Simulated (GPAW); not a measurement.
## How the form of the self-energy moves the gap of HgS (P3_221)

Aim: compare treatments of exchange, screening and correlation for the gap of HgS (P3_221).

Calculated with GPAW 26.7.0; PBE and many-body steps on it, plane waves.

## 1. The starting structure

The structure is trigonal, space group P3_221 (No. 154). The conventional cell has a = 4.431 Å, b = 4.431 Å, c = 9.746 Å, α = 90.00°, β = 90.00°, γ = 120.00°. Nearest to Hg lie 2 S at 2.39 Å. Nearest to S lie 2 Hg at 2.39 Å. Farther neighbours and most contacts between anions are not listed.

Structure file:

```cif
data_structure
_symmetry_space_group_name_H-M 'P3_221'
_symmetry_Int_Tables_number 154
_cell_length_a 4.4307
_cell_length_b 4.4307
_cell_length_c 9.7456
_cell_angle_alpha 90.000
_cell_angle_beta 90.000
_cell_angle_gamma 120.000
_cell_volume 165.69
loop_
_atom_site_label
_atom_site_type_symbol
_atom_site_symmetry_multiplicity
_atom_site_Wyckoff_symbol
_atom_site_fract_x
_atom_site_fract_y
_atom_site_fract_z
_atom_site_occupancy
Hg1 Hg 3 a 0.24155 0.00000 0.66667 1
S1 S 3 b 0.54349 0.00000 0.16667 1
```

The cell and positions are those that the Materials Project relaxed with its own functionals (PBE, PBE+U or r2SCAN), kept fixed. Spin-orbit coupling is left out unless a step names it.

## 2. Empty states on the mesh, 3×3×2 mesh, 143 bands

This step: GPAW 26.7.0; DFT, PBE, plane waves, PAW.

The sums over transitions need many empty states on a uniform mesh; this step solves for them.

File run.py:

```python
import json
import numpy as np
from gpaw.mpi import world
from gpaw import GPAW

calc = GPAW('gs.gpw').fixed_density(kpts={'size': (3, 3, 2), 'gamma': True},
    nbands=166,
    convergence={'bands': 143},
    txt='nscf.txt')
calc.write('full.gpw', mode='all')
res = {}
kpts = calc.get_ibz_k_points()
res['kpts'] = kpts
res['eigenvalues'] = [calc.get_eigenvalues(kpt=k) for k in range(len(kpts))]
res['n_electrons'] = calc.get_number_of_electrons()

if world.rank == 0:
    with open('result.json', 'w') as f:
        json.dump(res, f, default=lambda x: x.tolist())
```

Started as:

```
$ mpirun -n 4 gpaw python run.py
```

Numbers of over 12 decimals in the logs are rounded to 6 here.

Output:

```text
Diagonalizing LCAO Hamiltonian
Converting LCAO to pw mode
convergence criteria:
- Maximum integral of absolute [eigenst]ate change: 4e-08 eV^2 / valence electron
maximum number of iterations: 100

SCF iterations
|iter     |     time |      energy | eigst |  dens |
|iter:   1|  |             | +3.64 |       |
|iter:   2|  |             | +2.40 |       |
|iter:   3|  |             | +1.31 |       |
[...]
|iter:  13|  |             | -7.00 |       |
|iter:  14|  |             | -7.33 |       |
|iter:  15|  |             | -7.81c|       |
SCF steps: 15
  __  _  _
 | _ |_)|_||  |
 |__||  | ||/\| - 26.7.0

Input parameters:
  mode=PW(ecut=450.000000),
  convergence={'bands': 143},
  gpts=array([24, 24, 48]),
  kpts=MonkhorstPack(size=(3, 3, 2), gamma=True),
  maxiter=100,
  nbands=166,
  occupations=Occupations(name='fermi-dirac', width=0.001, fixmagmom=False),
  parallel={},
  xc=XC(name='PBE')
# Writing to full.gpw (mode='all')
  [... matrices ...]

timing:  # [seconds]
  Total: 0.053  # ━━━━━━━━━━━━━━━━━━━━━━━━━━━━━━━━━━━━━━━━━━━━━━━━━━━━━━━━━━━
```

Wall time 44 s (4 MPI ranks of Arm Neoverse V1, shared host); peak memory 1 GiB.

This step gave:

```
gap                                                           : 1.712 eV
k of the valence top                                          : 0, 0, 0.5
k of the conduction bottom                                    : 0, 0, 0
least direct gap                                              : 1.723 eV
k points computed                                             : 8
lowest point of the top converged band, above the valence top : 38.19 eV
```

On this mesh the gap is 1.712 eV.

## 3. G0W0, Godby-Needs plasmon pole

Now the one-shot GW correction: screening in the RPA, then the self-energy of the levels asked for.

This step: G0W0 with a vertex from the rALDA kernel on PBE, plane waves, PAW.

File run.py:

```python
import json
import numpy as np
from gpaw.mpi import world
from gpaw.response.g0w0 import G0W0

gw = G0W0('full.gpw',
    filename='gw',
    kpts=[0, 1],
    bands=(34, 38),
    ecut=50,
    nbands=133,
    integrate_gamma='WS',
    ppa=True,
    xc='rALDA',
    fxc_mode=None,
    fxc_modes=['GWP', 'GWS', 'GWG'],
    do_GW_too=True)
gw.calculate()
res = {mode: {k: v for k, v in r.items() if k != 'sigma_eskwn'}
       for mode, r in gw.all_results.items()}

if world.rank == 0:
    with open('result.json', 'w') as f:
        json.dump(res, f, default=lambda x: x.tolist())
```

Started as:

```
$ mpirun -n 4 gpaw python run.py
```

Output:

```text
Using integrator: PointIntegrator
FrequencyGridDescriptor(from 0.000+0.000j to 0.000+27.211j eV, 2 points)
Nonperiodic BCs:  [False False False]
Using integrator: PointIntegrator
FrequencyGridDescriptor(from 0.000+0.000j to 0.000+27.211j eV, 2 points)
Nonperiodic BCs:  [False False False]
  ___  _ _ _
 |   || | | |
 | | || | | |
 |__ ||_____|
 |___|

BZ k-points: Symmetries present (total): 2

  [... matrices ...]
18 k-points: 3 x 3 x 2 Monkhorst-Pack grid + [0.000000,0.000000,1/4]
8 k-points in the irreducible part of the Brillouin zone
       k-points in crystal coordinates                weights
   0:     0.00000000    0.00000000    0.00000000          1/18
   1:     0.00000000    0.00000000    0.50000000          1/18
   2:     0.33333333   -0.33333333    0.00000000          2/18
   3:     0.33333333   -0.33333333    0.50000000          2/18
   4:     0.33333333    0.00000000    0.00000000          4/18
   5:     0.33333333    0.00000000    0.50000000          4/18
   6:     0.33333333    0.33333333    0.00000000          2/18
   7:     0.33333333    0.33333333    0.50000000          2/18

Distributing spins, k-points and bands (1 x 2 x 4) over 4 processes
Number of blocks: 1

Quasi particle states:
k-points (IBZ indices): [0, 1]
Band range: (34, 38)
  [... matrices ...]
Computational parameters:
Plane wave cut-off: 50 eV
Number of bands: 133
Coulomb cutoff: None
Broadening: 0.1 eV

fxc modes: GW, GWG, GWP, GWS
Kernel: rALDA
Using Godby-Needs plasmon-pole approximation:
  Fitting energy: i*E0, E0 = 1.000 Hartree
Summing all q:

Calculating screened Coulomb potential
No Coulomb truncation
FrequencyGridDescriptor(from 0.000+0.000j to 0.000+27.211j eV, 2 points)
Removing empty qpoint cache files...

Calculating chi0 body with:
    Ground state adapter containing:
    Number of spins: 1
    Number of kpoints: 18
    Number of irreducible kpoints: 8
    Number of completely occupied states: 36
    Number of partially occupied states: 36
    Occupied states memory: 15.1875 M / cpu

    Linear response parametrization:
    q_c: [0.0, 0.0, 0.0]
    Number of frequency points: 2
    Planewave cutoff: 50.0
    Number of bands: 133
    Number of planewaves: 149
    Broadening (eta): 1e-06
    comm.size: 4
    kncomm.size: 4
    blockcomm.size: 1

    Memory estimate of potentially large arrays:
        chi0_wGG: 0.677521 M / cpu
Integrating chi0 body.

Symmetries of q_c:
    Direct symmetries (Uq -> q): 2
    Indirect symmetries (TUq -> q): 2
In total 4 allowed symmetries.

  [... matrices ...]
8 groups of equivalent kpoints. 55.555556% reduction.

Integral kind: response function
Integrating chi0 head and wings.

Symmetries of q_c:
    Direct symmetries (Uq -> q): 2
    Indirect symmetries (TUq -> q): 2
In total 4 allowed symmetries.

  [... matrices ...]
8 groups of equivalent kpoints. 55.555556% reduction.

Integral kind: response function wings
Calculating rALDA kernel at 50.0 eV cutoff
q point 0 complete
q point 1 complete
q point 2 complete
q point 3 complete
q point 4 complete
q point 5 complete
q point 6 complete
q point 7 complete

Calculating chi0 body with:
    Ground state adapter containing:
    Number of spins: 1
    Number of kpoints: 18
[... the further q-points ...]

Results:
f:      Occupation numbers
eps:     KS-eigenvalues [eV]
vxc:     KS vxc [eV]
exx:     Exact exchange [eV]
sigma:   Self-energies [eV]
dsigma:  Self-energy derivatives
Z:       Renormalization factors
qp:      QP-energies [eV]

k-point 0 (0): (0.000, 0.000, 0.000)                GWP
band       f     eps     vxc     exx   sigma  dsigma       Z      qp
                                                                  GWP
  34   1.000   2.929 -16.765 -19.931   2.942  -0.304   0.767   2.758
  35   1.000   2.929 -16.765 -19.931   2.942  -0.304   0.767   2.758
  36   0.000   4.652 -17.660 -14.468  -2.241  -0.261   0.793   5.406
  37   0.000   6.408 -13.493  -9.459  -3.236  -0.249   0.801   7.047
                                                                  GWS
  34   1.000   2.929 -16.765 -19.931   2.953  -0.267   0.789   2.761
  35   1.000   2.929 -16.765 -19.931   2.953  -0.267   0.789   2.761
[...]
GWG
[...]
GW
[...]
k-point 1 (1): (0.000, 0.000, 0.500)                GWP
band       f     eps     vxc     exx   sigma  dsigma       Z      qp
                                                                  GWP
[...]
GWS
[...]
GWG
[...]
GW
[...]
35   1.000   2.940 -16.909 -20.091   2.906  -0.286   0.778   2.725
  36   0.000   5.447 -16.869 -13.052  -2.654  -0.249   0.801   6.379
  37   0.000   5.447 -16.869 -13.052  -2.654  -0.249   0.801   6.379
```

Run time: 12 min. Hardware: 4 MPI ranks; peak memory 5.8 GiB; 48 min of CPU time.

Numbers from this step:

- gap with the vertex in the polarisability: 2.644 eV
- gap with the vertex in the self-energy: 2.829 eV
- gap with the vertex in both: 2.741 eV
- G0W0 gap on the points computed: 2.737 eV
- least direct G0W0 gap on the computed points: 2.741 eV
- Z at the valence top: 0.7775
- Z at the conduction bottom: 0.8021
- starting gap on the mesh: 1.712 eV
- k of the valence top: 0, 0, 0.5
- k of the conduction bottom: 0, 0, 0

The gap on the mesh goes from 1.71 eV to 2.74 eV, a correction of +1.03 eV.

## 4. G0W0 with rALDA vertex

run.py, as its differences from that of step 3:

```diff
@@ -9,4 +9,4 @@
     bands=(34, 38),
-    ecut=50,
-    nbands=133,
+    ecut=30,
+    nbands=61,
     integrate_gamma='WS',
@@ -14,5 +14,3 @@
     xc='rALDA',
-    fxc_mode=None,
-    fxc_modes=['GWP', 'GWS', 'GWG'],
-    do_GW_too=True)
+    fxc_mode='GWG')
 gw.calculate()
```

Started as:

```
$ mpirun -n 4 gpaw python run.py
```

Output:

```text
Using integrator: PointIntegrator
FrequencyGridDescriptor(from 0.000+0.000j to 0.000+27.211j eV, 2 points)
Nonperiodic BCs:  [False False False]
Using integrator: PointIntegrator
FrequencyGridDescriptor(from 0.000+0.000j to 0.000+27.211j eV, 2 points)
Nonperiodic BCs:  [False False False]
  ___  _ _ _
 |   || | | |
 | | || | | |
 |__ ||_____|
 |___|

BZ k-points: Symmetries present (total): 2

  [... matrices ...]
18 k-points: 3 x 3 x 2 Monkhorst-Pack grid + [0.000000,0.000000,1/4]
8 k-points in the irreducible part of the Brillouin zone
       k-points in crystal coordinates                weights
   0:     0.00000000    0.00000000    0.00000000          1/18
   1:     0.00000000    0.00000000    0.50000000          1/18
   2:     0.33333333   -0.33333333    0.00000000          2/18
[...]
6:     0.33333333    0.33333333    0.00000000          2/18
   7:     0.33333333    0.33333333    0.50000000          2/18

Distributing spins, k-points and bands (1 x 2 x 4) over 4 processes
Number of blocks: 1

Quasi particle states:
k-points (IBZ indices): [0, 1]
Band range: (34, 38)
  [... matrices ...]
Computational parameters:
Plane wave cut-off: 30 eV
Number of bands: 61
Coulomb cutoff: None
Broadening: 0.1 eV

fxc modes: GWG
Kernel: rALDA
Using Godby-Needs plasmon-pole approximation:
  Fitting energy: i*E0, E0 = 1.000 Hartree
Summing all q:

Calculating screened Coulomb potential
No Coulomb truncation
FrequencyGridDescriptor(from 0.000+0.000j to 0.000+27.211j eV, 2 points)
Removing empty qpoint cache files...

Calculating chi0 body with:
    Ground state adapter containing:
    Number of spins: 1
    Number of kpoints: 18
    Number of irreducible kpoints: 8
    Number of completely occupied states: 36
    Number of partially occupied states: 36
[...]
q_c: [0.0, 0.0, 0.0]
    Number of frequency points: 2
    Planewave cutoff: 30.0
    Number of bands: 61
    Number of planewaves: 51
    Broadening (eta): 1e-06
    comm.size: 4
    kncomm.size: 4
    blockcomm.size: 1

    Memory estimate of potentially large arrays:
        chi0_wGG: 0.079376 M / cpu
Integrating chi0 body.

Symmetries of q_c:
    Direct symmetries (Uq -> q): 2
    Indirect symmetries (TUq -> q): 2
In total 4 allowed symmetries.

  [... matrices ...]
8 groups of equivalent kpoints. 55.555556% reduction.

Integral kind: response function
Integrating chi0 head and wings.

Symmetries of q_c:
    Direct symmetries (Uq -> q): 2
    Indirect symmetries (TUq -> q): 2
In total 4 allowed symmetries.

  [... matrices ...]
8 groups of equivalent kpoints. 55.555556% reduction.

Integral kind: response function wings
Calculating rALDA kernel at 30.0 eV cutoff
q point 0 complete
q point 1 complete
q point 2 complete
[...]
q point 6 complete
q point 7 complete

Calculating chi0 body with:
    Ground state adapter containing:
    Number of spins: 1
    Number of kpoints: 18
[... the further q-points ...]

Results:
f:      Occupation numbers
eps:     KS-eigenvalues [eV]
vxc:     KS vxc [eV]
exx:     Exact exchange [eV]
sigma:   Self-energies [eV]
dsigma:  Self-energy derivatives
Z:       Renormalization factors
qp:      QP-energies [eV]

k-point 0 (0): (0.000, 0.000, 0.000)                GWG
band       f     eps     vxc     exx   sigma  dsigma       Z      qp
                                                                  GWG
  34   1.000   2.929 -16.765 -19.931   3.376  -0.288   0.777   3.092
  35   1.000   2.929 -16.765 -19.931   3.375  -0.288   0.777   3.092
  36   0.000   4.652 -17.660 -14.468  -1.727  -0.236   0.809   5.837
[...]
k-point 1 (1): (0.000, 0.000, 0.500)                GWG
band       f     eps     vxc     exx   sigma  dsigma       Z      qp
                                                                  GWG
[...]
36   0.000   5.447 -16.869 -13.052  -2.073  -0.238   0.808   6.856
  37   0.000   5.447 -16.869 -13.052  -2.073  -0.238   0.808   6.856
```

Run time: 68 s. Hardware: 4 MPI ranks; peak memory 3.3 GiB; 4.5 min of CPU time.

This step gave:

* quasiparticle gap on the points computed: 2.745 eV
* least direct quasiparticle gap on the computed points: 2.745 eV
* Z at the valence top: 0.7765
* Z at the conduction bottom: 0.8093
* starting gap on the mesh: 1.712 eV
* k of the valence top: 0, 0, 0
* k of the conduction bottom: 0, 0, 0

Against G0W0 in GPAW (3×3×2 mesh, 133 bands, screening to 50 eV, Godby-Needs plasmon pole), the gap moves by +0.008 eV.

## 5. The runs together

Times are wall times on 4 MPI ranks of Arm Neoverse V1, shared host, good to a factor of about two.

| run | mesh | bands | screening cutoff (eV) | DFT gap (eV) | gap on the mesh (eV) | direct (eV) | time |
| --- | --- | --- | --- | --- | --- | --- | --- |
| G0W0, Godby-Needs plasmon pole | 3×3×2 | 133 | 50 | 1.712 | 2.737 | 2.741 | 12 min |
| G0W0 with rALDA vertex | 3×3×2 | 61 | 30 | 1.712 | 2.745 | 2.745 | 68 s |

## 6. Summary of results

| Property | Result |
| --- | --- |
| G0W0, Godby-Needs plasmon pole | 2.737 eV |
| G0W0 with rALDA vertex | 2.745 eV |
| known limits | not at the basis limit; no spin-orbit coupling; coarse k mesh |

G0W0 with rALDA vertex: +0.008 eV against G0W0, Godby-Needs plasmon pole, at other bands or cutoff, so not like for like. With the rALDA kernel as a vertex the gap is 2.64 eV (in the polarisability), 2.83 eV (in the self-energy) and 2.74 eV (in both), against 2.74 eV without. Bands and cutoff are finite, so the gap is not at the basis limit. The miss can reach some tenths of an eV and take either sign; the mesh is an error of its own. These stock PAW sets were not made for GW. In the G0W0 runs levels were corrected at 2 k points alone, so a gap called «on the mesh» is the least over those, and an edge elsewhere would be missed. The 3×3×2 mesh is coarse for this cell, which bears on the long-range parts of exchange and screening. Mesh or cutoff lie under what a gap needs, so these runs test behaviour and cost; their gaps are not to be quoted. The many-body steps are scalar-relativistic: spin-orbit coupling is not in them.

[Paths, hosts, dates, memory and timing lines, banners, echoed tables and standing remarks are left out of the program output.]

[Logs are printed without paths, hosts, clocks, repeated set-up lines and the standing remarks that a program may print on its own settings, such as how far it seeks lower states.]

[Runs of the session that timed out or met a known fault of the program may be left out.]

[Hosts, paths, dates, database ids (printed as entryN), source tags and the programs' standing remarks are cut or masked in the printed files.]
